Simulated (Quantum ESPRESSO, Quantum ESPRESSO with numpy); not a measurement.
# LiBr: deformation potentials from strained cells, part 2 of 2

Aim: how do the band edges of LiBr move and split under small strains?

Quantum ESPRESSO 7.5; DFT LDA, scalar-relativistic, plane waves, PseudoDojo norm-conserving pseudopotentials.

So far. Step 6 (Ground state of the strained cell: uniform, -1 %): The run ends at a pressure of -2.15 GPa. Step 8 (Ground state of the strained cell: along z, +1 %): The run ends at a pressure of -3.00 GPa.

### Step 10. Ground state of the strained cell: along z, -1 %

The same strain reversed: the difference of the two runs gives the linear term.

The cell differs from the one that the last finished run ended in (a 3.910 → 3.871 Å, b 3.910 → 3.871 Å, α 60.2 → 59.8°, β 60.2 → 59.8°, γ 59.7 → 60.3°).

scf.in reads:

```
 &control
    calculation='scf',
    prefix='x',
    outdir='./tmp',
    pseudo_dir='./pseudo',
    tprnfor=.true.,
    tstress=.true.,
 /
 &system
    ibrav=0,
    nat=2,
    ntyp=2,
    ecutwfc=74.0,
    occupations='fixed',
    nbnd=7,
 /
 &electrons
    conv_thr=1.0d-10,
    mixing_beta=0.7,
    electron_maxstep=100,
 /
ATOMIC_SPECIES
 Li      6.9400  Li.upf
 Br     79.9040  Br.upf
CELL_PARAMETERS angstrom
     0.000000000    2.750650000    2.723143500
     2.750650000    0.000000000    2.723143500
     2.750650000    2.750650000    0.000000000
ATOMIC_POSITIONS crystal
 Li     0.000000000   0.000000000   0.000000000
 Br     0.500000000   0.500000000   0.500000000
K_POINTS automatic
 6 6 6 0 0 0
```

The run is started by

```sh
OMP_NUM_THREADS=1 mpirun -n 4 pw.x -nk 4 -in scf.in > scf.out
```

The log of the run:

```text
[banner, memory and clock lines left out]
Program PWSCF v.7.5

     Message from routine setup:
     using ibrav=0 with symmetry is DISCOURAGED, use correct ibrav instead

     G-vector sticks info

     bravais-lattice index     =            0
     lattice parameter (alat)  =       7.3144  a.u.
     unit-cell volume          =     278.0787 (a.u.)^3
     number of atoms/cell      =            2
     number of atomic types    =            2
     number of electrons       =        10.00
[...]
atom    2 type  2   force =     0.00000000    0.00000000    0.00000000

     Total force =     0.000000     Total SCF correction =     0.000000

     Computing stress (Cartesian axis) and pressure

          total   stress  (Ry/bohr**3)                   (kbar)     P=      -25.94
  -0.00018164   0.00000000   0.00000000          -26.72        0.00        0.00
   0.00000000  -0.00018164  -0.00000000            0.00      -26.72       -0.00
  -0.00000000  -0.00000000  -0.00016567           -0.00       -0.00      -24.37

     XML data file, charge density, pseudopotentials, collected wavefunctions
[key lines of the parts left out:]
!    total energy              =     -46.02946044 Ry
convergence has been achieved in   6 iterations
```

It took 4.2 s on 4 MPI ranks of Intel Xeon Platinum 8259CL at 2.50GHz (Skylake/Cascade Lake), shared host; peak memory 0.4 GiB.

The run ends at a pressure of -2.59 GPa.

### Step 11. Strained cell: along z, -1 %

bands.in reads:

```
 &control
  verbosity = 'high'
    calculation='bands',
    prefix='x',
    outdir='./tmp',
    pseudo_dir='./pseudo',
 /
 &system
  nbnd = 11
    ibrav=0,
    nat=2,
    ntyp=2,
    ecutwfc=74.0,
    occupations='fixed',
 /
 &electrons
  diago_full_acc = .true.
  diago_thr_init = 1.0d-9
    conv_thr=1.0d-10,
    mixing_beta=0.7,
    electron_maxstep=100,
 /
ATOMIC_SPECIES
 Li      6.9400  Li.upf
 Br     79.9040  Br.upf
CELL_PARAMETERS angstrom
     0.000000000    2.750650000    2.723143500
     2.750650000    0.000000000    2.723143500
     2.750650000    2.750650000    0.000000000
ATOMIC_POSITIONS crystal
 Li     0.000000000   0.000000000   0.000000000
 Br     0.500000000   0.500000000   0.500000000
K_POINTS crystal
 7
   0.000000000  0.000000000  0.000000000 1
   0.000000000 -0.083290109  0.083290109 1
  -0.083290109  0.000000000  0.083290109 1
  -0.083290109  0.083290109  0.000000000 1
  -0.083290109 -0.166580218 -0.083290109 1
  -0.083290109 -0.083290109 -0.166580218 1
  -0.166580218 -0.083290109 -0.083290109 1
```

The run is started by

```sh
OMP_NUM_THREADS=1 mpirun -n 4 pw.x -nk 4 -in bands.in > bands.out
```

The log of the run:

```text
[banner, memory and clock lines left out]
Program PWSCF v.7.5

     Atomic positions and unit cell read from directory:
     ./tmp/x.save/

     Message from routine setup:
     using ibrav=0 with symmetry is DISCOURAGED, use correct ibrav instead

     G-vector sticks info

     bravais-lattice index     =            0
     lattice parameter (alat)  =       7.3144  a.u.
     unit-cell volume          =     278.0787 (a.u.)^3
     number of atoms/cell      =            2
     number of atomic types    =            2
     number of electrons       =        10.00
[...]
12.0965  12.5195  13.9017

          k = 0.1172 0.0000-0.1184 (  2979 PWs)   bands (ev):

   -41.4371 -11.6029   1.2046   1.6694   1.8571   7.1958  11.3193  11.9096
    12.0965  12.5195  13.9017

          k = 0.1172-0.1172 0.0000 (  2986 PWs)   bands (ev):

   -41.4371 -11.6035   1.2284   1.6364   1.8663   7.1965  11.3532  11.9377
    12.0068  12.4770  13.9270

     [... levels at further points cut ...]
          k =-0.0000-0.1172-0.1184 (  2979 PWs)   bands (ev):

   -41.4371 -11.6029   1.2046   1.6694   1.8571   7.1958  11.3193  11.9096
    12.0965  12.5195  13.9017

     XML data file, pseudopotentials, collected wavefunctions
```

Run time: 1.9 s. Hardware: 4 MPI ranks; peak memory 0.4 GiB.

From the highest filled level of the list; bands 1 to 5 are filled. Levels at the listed points:

```tsv
k1	k2	k3	band 3 (eV)	band 4 (eV)	band 5 (eV)	band 6 (eV)	band 7 (eV)	band 8 (eV)
0	0	0	-0.0345	-0.0029	-0.0029	4.675	10.35	10.35
0	-0.0833	0.0833	-0.6617	-0.1968	-0.0091	5.33	9.453	10.04
-0.0833	0	0.0833	-0.6617	-0.1968	-0.0091	5.33	9.453	10.04
-0.0833	0.0833	0	-0.6378	-0.2298	0	5.33	9.487	10.07
-0.0833	-0.1666	-0.0833	-0.6617	-0.1968	-0.0091	5.33	9.453	10.04
-0.0833	-0.0833	-0.1666	-0.6378	-0.2298	0	5.33	9.487	10.07
-0.1666	-0.0833	-0.0833	-0.6617	-0.1968	-0.0091	5.33	9.453	10.04
```

### Step 12. Ground state of the strained cell: shear along [111], +1 %

A shear along [111] gives the trigonal potential and C44.

The cell differs from the one that the last finished run ended in (a 3.871 → 3.929 Å, b 3.871 → 3.929 Å, c 3.890 → 3.929 Å, α 59.8 → 58.7°, β 59.8 → 58.7°, γ 60.3 → 58.7°).

Changes to scf.in since step 10:

```diff
@@ -25,5 +25,5 @@
 CELL_PARAMETERS angstrom
-     0.000000000    2.750650000    2.723143500
-     2.750650000    0.000000000    2.723143500
-     2.750650000    2.750650000    0.000000000
+     0.055013000    2.778156500    2.778156500
+     2.778156500    0.055013000    2.778156500
+     2.778156500    2.778156500    0.055013000
 ATOMIC_POSITIONS crystal
```

The run is started by

```sh
OMP_NUM_THREADS=1 mpirun -n 4 pw.x -nk 4 -in scf.in > scf.out
```

The log of the run:

```text
[banner, memory and clock lines left out]
Program PWSCF v.7.5

     Message from routine setup:
     using ibrav=0 with symmetry is DISCOURAGED, use correct ibrav instead

     G-vector sticks info

     bravais-lattice index     =            0
     lattice parameter (alat)  =       7.4253  a.u.
     unit-cell volume          =     280.8039 (a.u.)^3
     number of atoms/cell      =            2
     number of atomic types    =            2
     number of electrons       =        10.00
[...]
atom    2 type  2   force =     0.00000000   -0.00000000   -0.00000000

     Total force =     0.000000     Total SCF correction =     0.000000

     Computing stress (Cartesian axis) and pressure

          total   stress  (Ry/bohr**3)                   (kbar)     P=      -27.92
  -0.00018980  -0.00002530  -0.00002530          -27.92       -3.72       -3.72
  -0.00002530  -0.00018980  -0.00002530           -3.72      -27.92       -3.72
  -0.00002530  -0.00002530  -0.00018980           -3.72       -3.72      -27.92

     XML data file, charge density, pseudopotentials, collected wavefunctions
[key lines of the parts left out:]
!    total energy              =     -46.02876717 Ry
convergence has been achieved in   6 iterations
```

Wall time 4.4 s (4 MPI ranks); peak memory 0.4 GiB.

The run ends at a pressure of -2.79 GPa.

### Step 13. Strained cell: shear along [111], +1 %

Changes to bands.in since step 11:

```diff
@@ -26,5 +26,5 @@
 CELL_PARAMETERS angstrom
-     0.000000000    2.750650000    2.723143500
-     2.750650000    0.000000000    2.723143500
-     2.750650000    2.750650000    0.000000000
+     0.055013000    2.778156500    2.778156500
+     2.778156500    0.055013000    2.778156500
+     2.778156500    2.778156500    0.055013000
 ATOMIC_POSITIONS crystal
```

The run is started by

```sh
OMP_NUM_THREADS=1 mpirun -n 4 pw.x -nk 4 -in bands.in > bands.out
```

The log of the run:

```text
[banner, memory and clock lines left out]
Program PWSCF v.7.5

     Atomic positions and unit cell read from directory:
     ./tmp/x.save/

     Message from routine setup:
     using ibrav=0 with symmetry is DISCOURAGED, use correct ibrav instead

     G-vector sticks info

     bravais-lattice index     =            0
     lattice parameter (alat)  =       7.4253  a.u.
     unit-cell volume          =     280.8039 (a.u.)^3
     number of atoms/cell      =            2
     number of atomic types    =            2
     number of electrons       =        10.00
[...]
11.8827  12.2937  13.8316

          k = 0.1202 0.0000-0.1202 (  3010 PWs)   bands (ev):

   -41.5376 -11.6523   1.1749   1.5517   1.7532   7.0557  11.3126  11.8175
    11.8827  12.2937  13.8316

          k = 0.1202-0.1202-0.0000 (  3010 PWs)   bands (ev):

   -41.5376 -11.6523   1.1749   1.5517   1.7532   7.0557  11.3126  11.8175
    11.8827  12.2937  13.8316

     [... levels at further points cut ...]
          k = 0.0024-0.1178-0.1178 (  3008 PWs)   bands (ev):

   -41.5376 -11.6585   1.0865   1.5871   1.8377   7.0657  11.1422  11.8403
    12.0221  12.5649  13.7692

     XML data file, pseudopotentials, collected wavefunctions
```

It took 2 s on 4 MPI ranks; peak memory 0.4 GiB; 7.2 s of CPU time.

From the highest filled level of the list; bands 1 to 5 are filled. Levels at the listed points:

```tsv
k1	k2	k3	band 3 (eV)	band 4 (eV)	band 5 (eV)	band 6 (eV)	band 7 (eV)	band 8 (eV)
0	0	0	-0.1959	-0.0025	-0.0025	4.571	10.01	10.47
0	-0.0833	0.0833	-0.6628	-0.286	-0.0844	5.218	9.475	9.98
-0.0833	0	0.0833	-0.6628	-0.286	-0.0844	5.218	9.475	9.98
-0.0833	0.0833	0	-0.6628	-0.286	-0.0844	5.218	9.475	9.98
-0.0833	-0.1666	-0.0833	-0.7512	-0.2506	0	5.228	9.305	10
-0.0833	-0.0833	-0.1666	-0.7512	-0.2506	0	5.228	9.305	10
-0.1666	-0.0833	-0.0833	-0.7512	-0.2506	0	5.228	9.305	10
```

### Step 14. Ground state of the strained cell: shear along [111], -1 %

The opposite sign, so that central differences cancel the even orders.

The cell differs from the one that the last finished run ended in (a 3.929 → 3.851 Å, b 3.929 → 3.851 Å, c 3.929 → 3.851 Å, α 58.7 → 61.3°, β 58.7 → 61.3°, γ 58.7 → 61.3°).

Changes to scf.in since step 12:

```diff
@@ -25,5 +25,5 @@
 CELL_PARAMETERS angstrom
-     0.055013000    2.778156500    2.778156500
-     2.778156500    0.055013000    2.778156500
-     2.778156500    2.778156500    0.055013000
+    -0.055013000    2.723143500    2.723143500
+     2.723143500   -0.055013000    2.723143500
+     2.723143500    2.723143500   -0.055013000
 ATOMIC_POSITIONS crystal
```

The run is started by

```sh
OMP_NUM_THREADS=1 mpirun -n 4 pw.x -nk 4 -in scf.in > scf.out
```

The log of the run:

```text
[banner, memory and clock lines left out]
Program PWSCF v.7.5

     Message from routine setup:
     using ibrav=0 with symmetry is DISCOURAGED, use correct ibrav instead

     G-vector sticks info

     bravais-lattice index     =            0
     lattice parameter (alat)  =       7.2783  a.u.
     unit-cell volume          =     280.8028 (a.u.)^3
     number of atoms/cell      =            2
     number of atomic types    =            2
     number of electrons       =        10.00
[...]
atom    2 type  2   force =     0.00000000    0.00000000    0.00000000

     Total force =     0.000000     Total SCF correction =     0.000000

     Computing stress (Cartesian axis) and pressure

          total   stress  (Ry/bohr**3)                   (kbar)     P=      -27.92
  -0.00018978   0.00002386   0.00002386          -27.92        3.51        3.51
   0.00002386  -0.00018978   0.00002386            3.51      -27.92        3.51
   0.00002386   0.00002386  -0.00018978            3.51        3.51      -27.92

     XML data file, charge density, pseudopotentials, collected wavefunctions
[key lines of the parts left out:]
!    total energy              =     -46.02877270 Ry
convergence has been achieved in   6 iterations
```

It took 3.8 s on 4 MPI ranks; peak memory 0.4 GiB.

The run ends at a pressure of -2.79 GPa.

### Step 15. Strained cell: shear along [111], -1 %

Changes to bands.in since step 13:

```diff
@@ -26,5 +26,5 @@
 CELL_PARAMETERS angstrom
-     0.055013000    2.778156500    2.778156500
-     2.778156500    0.055013000    2.778156500
-     2.778156500    2.778156500    0.055013000
+    -0.055013000    2.723143500    2.723143500
+     2.723143500   -0.055013000    2.723143500
+     2.723143500    2.723143500   -0.055013000
 ATOMIC_POSITIONS crystal
```

The run is started by

```sh
OMP_NUM_THREADS=1 mpirun -n 4 pw.x -nk 4 -in bands.in > bands.out
```

The log of the run:

```text
[banner, memory and clock lines left out]
Program PWSCF v.7.5

     Atomic positions and unit cell read from directory:
     ./tmp/x.save/

     Message from routine setup:
     using ibrav=0 with symmetry is DISCOURAGED, use correct ibrav instead

     G-vector sticks info

     bravais-lattice index     =            0
     lattice parameter (alat)  =       7.2783  a.u.
     unit-cell volume          =     280.8028 (a.u.)^3
     number of atoms/cell      =            2
     number of atomic types    =            2
     number of electrons       =        10.00
[...]
12.0220  12.5835  13.8105

          k = 0.1155-0.0000-0.1155 (  3004 PWs)   bands (ev):

   -41.5376 -11.6584   1.1045   1.5539   1.8520   7.0637  11.1617  11.7872
    12.0220  12.5835  13.8105

          k = 0.1155-0.1155 0.0000 (  3004 PWs)   bands (ev):

   -41.5376 -11.6584   1.1045   1.5539   1.8520   7.0637  11.1617  11.7872
    12.0220  12.5835  13.8105

     [... levels at further points cut ...]
          k =-0.0024-0.1178-0.1178 (  3009 PWs)   bands (ev):

   -41.5375 -11.6523   1.1564   1.6024   1.7213   7.0594  11.2856  11.8813
    11.8900  12.2584  13.7965

     XML data file, pseudopotentials, collected wavefunctions
```

Run time: 2 s. Hardware: 4 MPI ranks; peak memory 0.4 GiB.

From the highest filled level of the list; bands 1 to 5 are filled. Levels at the listed points:

```tsv
k1	k2	k3	band 3 (eV)	band 4 (eV)	band 5 (eV)	band 6 (eV)	band 7 (eV)	band 8 (eV)
0	0	0	-0.1812	-0.1812	0	4.518	10.1	10.1
0	-0.0833	0.0833	-0.7868	-0.3375	-0.0394	5.172	9.27	9.896
-0.0833	0	0.0833	-0.7868	-0.3375	-0.0394	5.172	9.27	9.896
-0.0833	0.0833	0	-0.7868	-0.3375	-0.0394	5.172	9.27	9.896
-0.0833	-0.1666	-0.0833	-0.735	-0.289	-0.1701	5.168	9.394	9.99
-0.0833	-0.0833	-0.1666	-0.735	-0.289	-0.1701	5.168	9.394	9.99
-0.1666	-0.0833	-0.0833	-0.735	-0.289	-0.1701	5.168	9.394	9.99
```

### Step 16. Deformation potentials

Levels of different cells share no zero. Differences between bands need none; single edges are taken against the potential at the nuclei and a deep semicore band.

This step: DFT LDA, scalar-relativistic, plane waves, PseudoDojo norm-conserving pseudopotentials (Quantum ESPRESSO with numpy post-processing).

This step gave:

```
bulk modulus                            : 20.2 GPa
conduction volume potential             : -2.905 eV, from the deepest semicore band
valence volume potential                : 1.396 eV, from the deepest semicore band
C11                                     : 34.4 GPa
C12                                     : 13.1 GPa
C44                                     : 18.1 GPa
effective acoustic potentials           : 2.91 eV, electrons, as the scattering model takes them: the volume part, with a shear part where a uniaxial potential or b and d were obtained; below cubic symmetry the r.m.s. over the strain directions that were run, each counted once
volume deformation potential of the gap : -4.302 eV, dE_gap/dlnV
pressure coefficient of the gap         : 212.4 meV/GPa
```

Central differences at +-0.01; hydro per unit volume strain; trig: xy = yz = xz; mean over a degenerate set; potential at the nuclei: smooth potential under a Gaussian of 0.2 Å, mean over atoms; neither reference gives absolute potentials. Deformation, by row:

```tsv
strain	band	point	kx (Å⁻¹)	ky (Å⁻¹)	kz (Å⁻¹)	dE/d(strain), from the electrostatic potential at the nuclei (eV)	the same from the deepest semicore band (eV)	lowest branch less the mean (eV)	highest branch less the mean (eV)
hydro	conduction	Γ	0	0	0	-4.114	-2.905	-	-
hydro	valence	Γ-K 0.22	0	0.19	-0.19	0.187	1.396	-	-
zz	conduction	Γ	0	0	0	-4.109	-2.901	-	-
zz	valence	Γ-K 0.22	0	0.19	-0.19	0.485	1.692	-	-
zz	valence	Γ-K 0.22	0.19	-0.19	0	-0.401	0.807	-	-
trig	conduction	Γ	0	0	0	-0.029	-0.028	-	-
trig	valence	Γ-K 0.22	0	0.19	-0.19	-4.933	-4.932	-	-
trig	valence	Γ-K 0.22	-0.19	0	-0.19	5.82	5.822	-	-
```

One per cent more volume, by uniform scaling, moves the gap of 4.64 eV by -43 meV.

### Step 17. What came out

| Property | Result |
| --- | --- |
| bulk modulus | 20.2 GPa |
| conduction volume potential | -2.905 eV, from the deepest semicore band |
| valence volume potential | 1.396 eV, from the deepest semicore band |
| C11 | 34.4 GPa |
| C12 | 13.1 GPa |
| C44 | 18.1 GPa |
| effective acoustic potentials | 2.91 eV, electrons, as the scattering model takes them: the volume part, with a shear part where a uniaxial potential or b and d were obtained; below cubic symmetry the r.m.s. over the strain directions that were run, each counted once |
| volume deformation potential of the gap | -4.302 eV, dE_gap/dlnV |
| pressure coefficient of the gap | 212.4 meV/GPa |

The gap changes by -4.30 eV per unit of uniform volume strain, and by 212 meV per GPa of hydrostatic pressure. Uniform shrinking of the cell opens the gap. Differences between bands need no reference. Shifts of a single edge depend on the reference, and neither one used here is absolute. Spin–orbit coupling is left out, which can shift and split bands of the heavier elements.

[Launcher and loader lines and one remark on files are left out of these logs.]

[Logs are printed without paths, hosts, clocks, repeated set-up lines and the standing remarks that a program may print on its own settings, such as how far it seeks lower states.]

[Hosts, paths, dates, database ids (printed as entryN), source tags and the programs' standing remarks are cut or masked in the printed files.]
